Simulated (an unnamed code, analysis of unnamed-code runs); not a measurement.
# Preparing Si (Fd-3m) as a host crystal

Aim: the runs on the perfect crystal Si (Fd-3m) that a defect calculation needs first.

Main program and level: unnamed code; plane-wave PAW DFT, r2SCAN; relaxation of the host's cell and atoms, in the first sound run; inputs show where later runs differ.

**Measured values to reproduce.**

For Si, diamond cubic (unstructured n-type silicon wafer, reference for black silicon, 300 K), “Enhanced near-infrared absorber: two-step fabricated structured black silicon and its device application” (2018, pmc:6179974) gives, by absorptance spectroscopy with Tauc analysis: band gap (indirect optical gap from Tauc plot of Kubelka-Munk function) 1.12 eV [Extrapolated Tauc tangent of Kubelka-Munk function at room temperature; phonon-assisted …].

## (1) Set-up

Symmetry: Fd-3m, No. 227, cubic system. The conventional cell has a = 5.433 Å, b = 5.433 Å, c = 5.433 Å, α = 90.00°, β = 90.00°, γ = 90.00°. Nearest to Si lie 4 Si at 2.35 Å.

## (2) Host cell relaxation

Cell and atoms are relaxed together, until forces and stress fall under their thresholds.

Contents of cell/input.yaml:

```yaml
crystal:
  lattice:
    - [0.0, 2.7163948, 2.7163948]
    - [2.7163948, 0.0, 2.7163948]
    - [2.7163948, 2.7163948, 0.0]
  atoms:
    - { symbol: Si, position: [0.0, 0.0, 0.0] }
    - { symbol: Si, position: [0.25, 0.25, 0.25] }
basis:
  ecutwfc: 500
  xc_grid: 2
hamiltonian:
  xc: r2scan
kpoints:
  mp_grid: { grid: [9, 9, 9] }
scf:
  occupations: { method: fixed }
  max_iter: 100
relax:
  f_tol: 0.005
  max_steps: 60
  cell: {}
output:
  forces: true
  stress: true
checkpoint:
  write: "../cell.run"
  compress: false
  write_wavefunctions: false
  write_every: 100000
```

On the command line:

```sh
dft run input.yaml --threads 12 --pin off --max-ram 56524MiB --backend cuda --events-out ev --progress --plain --runs-dir out
```

Numbers of over 12 decimals in the logs are rounded to 6 here.

Log:

```text
Engine: dft, aarch64-unknown-linux-gnu
[...]
Pseudopotential: Si, paw, valence charge 4, recommended cutoff 500 eV (meta_gga), Si.paw
Functional definition: r2SCAN
[...]
Crystal: 2 atoms, lattice volume = 40.087 Å³
Basis set: ecut = 500 eV, 965 PW (Γ), exchange–correlation on 60×60×60 points (8 copies of the dense FFT grid, shifted against one another)
Bands: 8, of which v1, the nominal top of the filled ones, is band 4 counted from 1 (3 counted from 0)
[...]
Space group: Fd-3m (ITA 227), of the structure as read, at distance tolerance 3.4e-5 Å
k-points: 35 of 729
[...]
Functional: x = r2scan, c = r2scan; τ floored in thin density (d = 2e-4 eV/Å³)
SCF iter   1: F=—  HF=-1278.116147 eV  |F-HF|=—  |Δ(HF+E_count)|=         —  Δρ=3.16e-3  dr2=2.97e-3  dr2_τ=1.25e-2  ethr=1.77e-3  ⟨swp⟩=4.2  Hψ=2030  notcnv=0  defer=58
[...]
SCF 4 converged in 3 iterations: F = -1278.132021 eV  dr2 = 2.49e-12
relax step   4: F+E_penalty+E_count = -1278.13202126 eV  Δ(F+E_penalty+E_count) = -1.553e-5 eV  max|allowed force component| = 6.592e-17 eV/Å  Δτ_max = 0.0000 Å  P = +0.001 GPa  Ω = 40.342 Å³  stress  [...]
basis re-selected at this cell: Δ(F+E_penalty+E_count) = -1.553e-5 eV, ΔP = -0.000 GPa vs the last step (what re-selecting the basis moved, of the pressure what is left beyond the Pulay correction tha [...]
SCF converged after 3 iterations
Free energy (F): -1278.132021 eV
[...]
Fermi energy:    6.076430 eV
--- Per-component energies (eV) ---
[...]
--- Forces (eV/Å), atoms counted from 1 ---
[...]
--- Stress (GPa, compression-positive) ---
        0.000895       0.000000      -0.000000
       -0.000000       0.000895      -0.000000
       -0.000000      -0.000000       0.000895
  P = ⅓ Tr σ = 0.0009 GPa (0.009 kbar)
--- Band table (eV; the first three rows and the last of 35) ---
[...]
--- Relaxed structure (3 steps of the walk, 3 accepted, 1 SCFs on fresh bases) ---
[...]
```

Wall time 2.3 s (1 × NVIDIA GB200 with 12 threads of Arm Neoverse V2, shared host); peak memory 1.1 GiB.

Step by step:

```tsv
step	energy less that of the first step (eV)	largest force component (eV/Å)	pressure (GPa)	volume (Å³)
1	0.0000	0.0000	0.62	40.09
2	-0.0005	0.0000	0.13	40.29
3	-0.0005	0.0000	0.00	40.34
4*	-0.0005	0.0000	0.00	40.34
```

Relaxation steps marked * repeat the geometry before them on a plane-wave basis chosen anew for their cell, so energy and pressure can jump there.

```tsv
conventional cell, symmetrised	before	after	change
a (Å)	5.433	5.444	+0.2 %
b (Å)	5.433	5.444	+0.2 %
c (Å)	5.433	5.444	+0.2 %
volume (Å³/atom)	20.04	20.17	+0.6 %
```

The relaxed structure:

```
Si
1.0
     0.00000    2.72212    2.72212
     2.72212    0.00000    2.72212
     2.72212    2.72212    0.00000
Si
2
Direct
  0.00000 0.00000 0.00000
  0.25000 0.25000 0.25000
```

Numbers from this step:

* pressure: 8.95e-4 GPa

The relaxation ends with a pressure of 0.00 GPa.

## (3) Dielectric tensors of the host

The response to a uniform electric field gives the electronic dielectric tensor.

This step: plane-wave PAW DFPT, PBEsol; dielectric tensors, Born charges and zone-centre modes of the host (unnamed code).

Contents of eps/input.yaml:

```yaml
crystal:
  lattice:
    - [0.0, 2.7221231153, 2.7221231153]
    - [2.7221231153, 0.0, 2.7221231153]
    - [2.7221231153, 2.7221231153, 0.0]
  atoms:
    - { symbol: Si, position: [0.0, 0.0, 0.0] }
    - { symbol: Si, position: [0.25, 0.25, 0.25] }
basis:
  ecutwfc: 420
hamiltonian:
  xc: pbesol
kpoints:
  mp_grid: { grid: [8, 8, 8] }
scf:
  occupations: { method: fixed }
  max_iter: 100
phonons:
  method: dfpt
  dielectric: true
  rigid_motions: translations
```

Log:

```text
[...]
Crystal: 2 atoms, lattice volume = 40.342 Å³
Basis set: ecut = 420 eV, 749 PW (Γ), exchange–correlation on 64×64×64 points (8 copies of the dense FFT grid, shifted against one another)
Bands: 8, of which v1, the nominal top of the filled ones, is band 4 counted from 1 (3 counted from 0)
[...]
k-points: 95 of 512 (irreducible under 4 space group operations, time reversal used)
[...]
SCF iter   1: F=—  HF=-1242.980998 eV  |F-HF|=—  |Δ(HF+E_count)|=         —  Δρ=2.84e-3  dr2=3.71e-3  ethr=1.77e-3  ⟨swp⟩=4.2  Hψ=5490  notcnv=0  defer=172
[...]
SCF iter   2: F=—  HF=-1242.980521 eV  |F-HF|=—  |Δ(HF+E_count)|=   4.76e-4  Δρ=1.11e-3  dr2=4.73e-4  ethr=4.63e-5  ⟨swp⟩=1.9  Hψ=1729  notcnv=0  defer=175
[...]
k-points: 60 of 512 (irreducible under 12 space group operations)
[...]
SCF iter   2: F=—  HF=-1242.984442 eV  |F-HF|=—  |Δ(HF+E_count)|=   1.32e-6  Δρ=4.97e-5  dr2=9.30e-7  ethr=8.42e-8
SCF iter   3: F=-1242.984442 eV  HF=-1242.984442 eV  |F-HF|=4.17e-9  |Δ(HF+E_count)|=   6.17e-8  Δρ=5.96e-6  dr2=8.21e-9  ethr=1.16e-8
SCF 1 converged in 3 iterations: F = -1242.984442 eV  dr2 = 8.21e-9
[...]
WARN: field response: ε∞ stands inside a basis, on 8×8×8 points; the force constants stand on the 8×8×8 k-mesh, whose period is 11.13 times the interband length at k = (0.0000, 0.0000, 0.0000), direct [...]
SCF converged after 6 iterations
Free energy (F): -1242.980462 eV
[...]
Fermi energy:    6.105149 eV
[...]
--- Band table (eV; the first three rows and the last of 95) ---
[...]
--- Phonons (Γ-DFPT): 1 representative perturbation + reference, on 95 of 512 k-points (Σ response iterations 5) ---
  k mesh reduced under 4 symmetry operations, with k and −k counted as one. Each operation leaves every solved perturbation unchanged. A smaller set is not considered because the run solves the response to a homogeneous field
  ASR residual: 2.602e-5 → 0.000e0 eV/Å²; symmetrization residual: 2.132e-14 eV/Å²
  ASR residual per site (eV/Å²): 2.60e-5 2.60e-5
  Γ frequencies (cm⁻¹): 0.00 0.00 0.00 506.02 506.02 506.02
  ε∞ (high-frequency dielectric tensor):
       13.315864    -0.000000    -0.000000
       -0.000000    13.315864    -0.000000
       -0.000000    -0.000000    13.315864
  ε⁰ (static dielectric tensor: ions relaxed, cell fixed):
       13.315864    -0.000000    -0.000000
       -0.000000    13.315864    -0.000000
       -0.000000    -0.000000    13.315864
  ε⁰ − ε∞ (ionic part):
        0.000000     0.000000    -0.000000
        0.000000     0.000000    -0.000000
       -0.000000    -0.000000     0.000000
  softest optical mode at Γ: 506.02 cm⁻¹; the repairs (sum rule, projections) moved no ω² at Γ by more than (0.50 cm⁻¹)²
  Born effective charges Z* (e; rows j = field, columns β = displacement):
    site 0:
         0.00000    0.00000   -0.00000
        -0.00000   -0.00000   -0.00000
         0.00000   -0.00000    0.00000
    site 1:
        -0.00000   -0.00000    0.00000
         0.00000    0.00000    0.00000
        -0.00000    0.00000   -0.00000
  Z* charge neutrality: 1.112e-3 e pre-enforcement
  solved inside a basis spanned on kpoints, on 8×8×8 k-points, its susceptibility summed on 12×12×12: ε∞ is read to err by 4.7e-2, Z* by 4.8e-3 e (field_mesh: kpoints solves on kpoints)
  optical modes at Γ without the LO–TO term, one row a degenerate level:
      ω (cm⁻¹)  modes    IR ((D/Å)²/amu)
        506.02      3             0.0000
  optical modes at Γ + LO–TO along q̂ = [1.0000, 0.0000, 0.0000]:
      ω (cm⁻¹)  modes    IR ((D/Å)²/amu)
        506.02      3             0.0000
  optical modes at Γ + LO–TO along q̂ = [0.0000, 1.0000, 0.0000]:
      ω (cm⁻¹)  modes    IR ((D/Å)²/amu)
        506.02      3             0.0000
  optical modes at Γ + LO–TO along q̂ = [0.0000, 0.0000, 1.0000]:
      ω (cm⁻¹)  modes    IR ((D/Å)²/amu)
        506.02      3             0.0000
[...]
```

Run time: 6.4 s. Hardware: 1 × NVIDIA GB200 with 12 threads; peak memory 1.6 GiB; 21 s of CPU time.

Electronic dielectric tensor:

```
13.32  0.00  0.00
 0.00 13.32  0.00
 0.00  0.00 13.32
```

Static dielectric tensor:

```
13.32  0.00  0.00
 0.00 13.32  0.00
 0.00  0.00 13.32
```

The electronic dielectric tensor is isotropic, 13.32. The static dielectric tensor is isotropic, 13.32.

## (4) Primitive cell on a dense mesh

A dense mesh gives the host's converged energy, against which the supercell's sampling is tested.

This step: plane-wave PAW DFT, r2SCAN; single point of the host's primitive cell on a dense mesh (unnamed code).

Contents of dense/input.yaml:

```yaml
crystal:
  lattice:
    - [0.0, 2.7221231153, 2.7221231153]
    - [2.7221231153, 0.0, 2.7221231153]
    - [2.7221231153, 2.7221231153, 0.0]
  atoms:
    - { symbol: Si, position: [0.0, 0.0, 0.0] }
    - { symbol: Si, position: [0.25, 0.25, 0.25] }
basis:
  ecutwfc: 500
  xc_grid: 2
hamiltonian:
  xc: r2scan
kpoints:
  mp_grid: { grid: [9, 9, 9] }
scf:
  occupations: { method: fermi_dirac, width: 0.01 }
  max_iter: 80
```

Log:

```text
[...]
Crystal: 2 atoms, lattice volume = 40.342 Å³
Basis set: ecut = 500 eV, 965 PW (Γ), exchange–correlation on 60×60×60 points (8 copies of the dense FFT grid, shifted against one another)
Bands: 8, of which v1, the nominal top of the filled ones, is band 4 counted from 1 (3 counted from 0)
[...]
k-points: 35 of 729
[...]
SCF iter   1: F=—  HF=-1278.117040 eV  |F-HF|=—  |Δ(HF+E_count)|=         —  Δρ=3.14e-3  dr2=3.05e-3  dr2_τ=1.22e-2  ethr=1.77e-3  ⟨swp⟩=5.9  Hψ=2630  notcnv=0
[...]
SCF iter   2: F=—  HF=-1278.132100 eV  |F-HF|=—  |Δ(HF+E_count)|=   1.51e-2  Δρ=1.82e-3  dr2=9.13e-4  dr2_τ=4.68e-6  ethr=3.81e-5  ⟨swp⟩=2.1  Hψ=843  notcnv=0
[...]
SCF iter   5: F=-1278.132021 eV  HF=-1278.132021 eV  |F-HF|=2.94e-8  |Δ(HF+E_count)|=   5.05e-7  Δρ=1.36e-5  dr2=4.04e-8  dr2_τ=5.76e-10  ethr=2.50e-9  ⟨swp⟩=2.0  Hψ=420  notcnv=0
SCF iter   6: F=-1278.132021 eV  HF=-1278.132021 eV  |F-HF|=3.27e-11  |Δ(HF+E_count)|=   3.49e-8  Δρ=4.32e-7  dr2=3.92e-11  dr2_τ=2.63e-13  ethr=5.05e-10  ⟨swp⟩=1.0  Hψ=847  notcnv=0
SCF 1 converged in 6 iterations: F = -1278.132021 eV  dr2 = 3.92e-11
[...]
SCF converged after 6 iterations
Free energy (F): -1278.132021 eV
[...]
Fermi energy:    6.465348 eV
[...]
```

Run time: 1.3 s. Hardware: 1 × NVIDIA GB200 with 12 threads; peak memory 1 GiB; 1.6 s of CPU time.

## (5) Self-consistent run

This step: plane-wave PAW DFT, r2SCAN; single point of the defect-free supercell, a test of its k-points (unnamed code).

System of this step: Si (Fd-3m). The cell holds 216 atoms: 216 Si. Cell: a = 16.333 Å, b = 16.333 Å, c = 16.333 Å, α = 90.0°, β = 90.0°, γ = 90.0°.

Contents of pristine.sampling/input.yaml:

```yaml
crystal:
  lattice:
    - [16.3327386918, 0.0, 0.0]
    - [0.0, 16.3327386918, 0.0]
    - [0.0, 0.0, 16.3327386918]
  atoms:
    - { symbol: Si, position: [0.0, 0.0, 0.0] }
    - { symbol: Si, position: [0.0, 0.1666666667, 0.1666666667] }
    - { symbol: Si, position: [0.1666666667, 0.0, 0.1666666667] }
    - { symbol: Si, position: [0.1666666667, 0.1666666667, 0.0] }
    - { symbol: Si, position: [0.0833333333, 0.0833333333, 0.0833333333] }
    - { symbol: Si, position: [0.0833333333, 0.25, 0.25] }
    - { symbol: Si, position: [0.25, 0.0833333333, 0.25] }
    - { symbol: Si, position: [0.25, 0.25, 0.0833333333] }
    - { symbol: Si, position: [0.0, 0.0, 0.3333333333] }
    - { symbol: Si, position: [0.0, 0.1666666667, 0.5] }
    - { symbol: Si, position: [0.1666666667, 0.0, 0.5] }
    - { symbol: Si, position: [0.1666666667, 0.1666666667, 0.3333333333] }
    - { symbol: Si, position: [0.0833333333, 0.0833333333, 0.4166666667] }
    - { symbol: Si, position: [0.0833333333, 0.25, 0.5833333333] }
    - { symbol: Si, position: [0.25, 0.0833333333, 0.5833333333] }
    - { symbol: Si, position: [0.25, 0.25, 0.4166666667] }
    - { symbol: Si, position: [0.0, 0.0, 0.6666666667] }
    - { symbol: Si, position: [0.0, 0.1666666667, 0.8333333333] }
    - { symbol: Si, position: [0.1666666667, 0.0, 0.8333333333] }
    - { symbol: Si, position: [0.1666666667, 0.1666666667, 0.6666666667] }
    - { symbol: Si, position: [0.0833333333, 0.0833333333, 0.75] }
    - { symbol: Si, position: [0.0833333333, 0.25, 0.9166666667] }
    - { symbol: Si, position: [0.25, 0.0833333333, 0.9166666667] }
    - { symbol: Si, position: [0.25, 0.25, 0.75] }
    - { symbol: Si, position: [0.0, 0.3333333333, 0.0] }
    - { symbol: Si, position: [0.0, 0.5, 0.1666666667] }
    - { symbol: Si, position: [0.1666666667, 0.3333333333, 0.1666666667] }
    - { symbol: Si, position: [0.1666666667, 0.5, 0.0] }
    - { symbol: Si, position: [0.0833333333, 0.4166666667, 0.0833333333] }
    - { symbol: Si, position: [0.0833333333, 0.5833333333, 0.25] }
[... 180 atom lines left out ...]
    - { symbol: Si, position: [0.8333333333, 0.6666666667, 0.8333333333] }
    - { symbol: Si, position: [0.8333333333, 0.8333333333, 0.6666666667] }
    - { symbol: Si, position: [0.75, 0.75, 0.75] }
    - { symbol: Si, position: [0.75, 0.9166666667, 0.9166666667] }
    - { symbol: Si, position: [0.9166666667, 0.75, 0.9166666667] }
    - { symbol: Si, position: [0.9166666667, 0.9166666667, 0.75] }
basis:
  ecutwfc: 500
  xc_grid: 2
hamiltonian:
  xc: r2scan
kpoints:
  mp_grid: { grid: [1, 1, 1] }
scf:
  occupations: { method: fermi_dirac, width: 0.01 }
  max_iter: 80
```

Log:

```text
[...]
Crystal: 216 atoms, lattice volume = 4356.894 Å³
Basis set: ecut = 500 eV, 110699 PW (Γ), exchange–correlation on 240×240×240 points (8 copies of the dense FFT grid, shifted against one another)
Bands: 648, of which v1, the nominal top of the filled ones, is band 432 counted from 1 (431 counted from 0)
[...]
k-points: 1
[...]
SCF iter   2: F=—  HF=-138035.486450 eV  |F-HF|=—  |Δ(HF+E_count)|=    1.72e0  Δρ=2.26e-3  dr2=1.53e-1  dr2_τ=6.58e-4  ethr=3.77e-5  ⟨swp⟩=2.0  Hψ=1190  notcnv=0  defer=204
[...]
automatic band count: iteration 3 solves 500 bands in place of 648: the levels show a gap, and the empty bands left out lie too high to hold charge; the band table lists the bands solved (type scf.n_e [...]
[...]
SCF iter   5: F=—  HF=-138035.465942 eV  |F-HF|=—  |Δ(HF+E_count)|=   1.84e-4  Δρ=1.07e-5  dr2=2.56e-6  dr2_τ=4.01e-8  ethr=1.08e-8  ⟨swp⟩=2.0  Hψ=845  notcnv=0  defer=56
SCF iter   6: F=-138035.465944 eV  HF=-138035.465944 eV  |F-HF|=1.06e-7  |Δ(HF+E_count)|=   2.56e-6  Δρ=2.14e-6  dr2=1.05e-7  dr2_τ=1.97e-9  ethr=1.16e-10  ⟨swp⟩=3.0  Hψ=1168  notcnv=0
SCF 1 converged in 6 iterations: F = -138035.465944 eV  dr2 = 1.05e-7
[...]
SCF converged after 6 iterations
Free energy (F): -138035.465944 eV
[...]
Fermi energy:    6.535873 eV
[...]
```

It took 3.3 s on 1 × NVIDIA GB200 with 12 threads; peak memory 1.9 GiB; 5.9 s of CPU time.

This step gave:

* energy over dense mesh: 0.01293 eV/atom

## (6) Outcome

```
primitive cell vectors, lengths                                     : 3.850, 3.850, 3.850 Å
electronic dielectric constant                                      : 13.32
static dielectric constant                                          : 13.32
gap on the k-mesh of the response run (PBEsol)                      : 0.52 eV
energy an atom at the zone centre alone less that on the dense mesh : 0.013 eV
```

In words: Step 2: The cell grew by 0.6 % in volume. The k-mesh can miss the band edges, so this gap is an upper bound at this level. All at zero temperature.

Computed beside measured:

```
                         quantity  measured           r2SCAN
band gap (gap on the k-mesh) (eV)      1.12  0.78 (-0.34 eV)
```

Measured values from pmc:6179974 (2018).

How well it matches: The band gap is off by -0.34 eV. Local and semilocal functionals usually give gaps below the measured ones. The computed gap is read on a k-mesh, which can miss the band edges. An optical gap can lie under the band gap by the exciton's binding. Zero-point and thermal motion shift the measured gap.

[Logs are printed without paths, hosts, clocks, repeated set-up lines and the standing remarks that a program may print on its own settings, such as how far it seeks lower states.]

[Hosts, paths, dates, database ids (printed as entryN), source tags and the programs' standing remarks are cut or masked in the printed files.]

[Runs of the host that timed out are not shown.]

[For some hosts the program warned that the k-mesh of the response run may be too coarse for force constants and the static dielectric constant; such warnings are not always shown.]
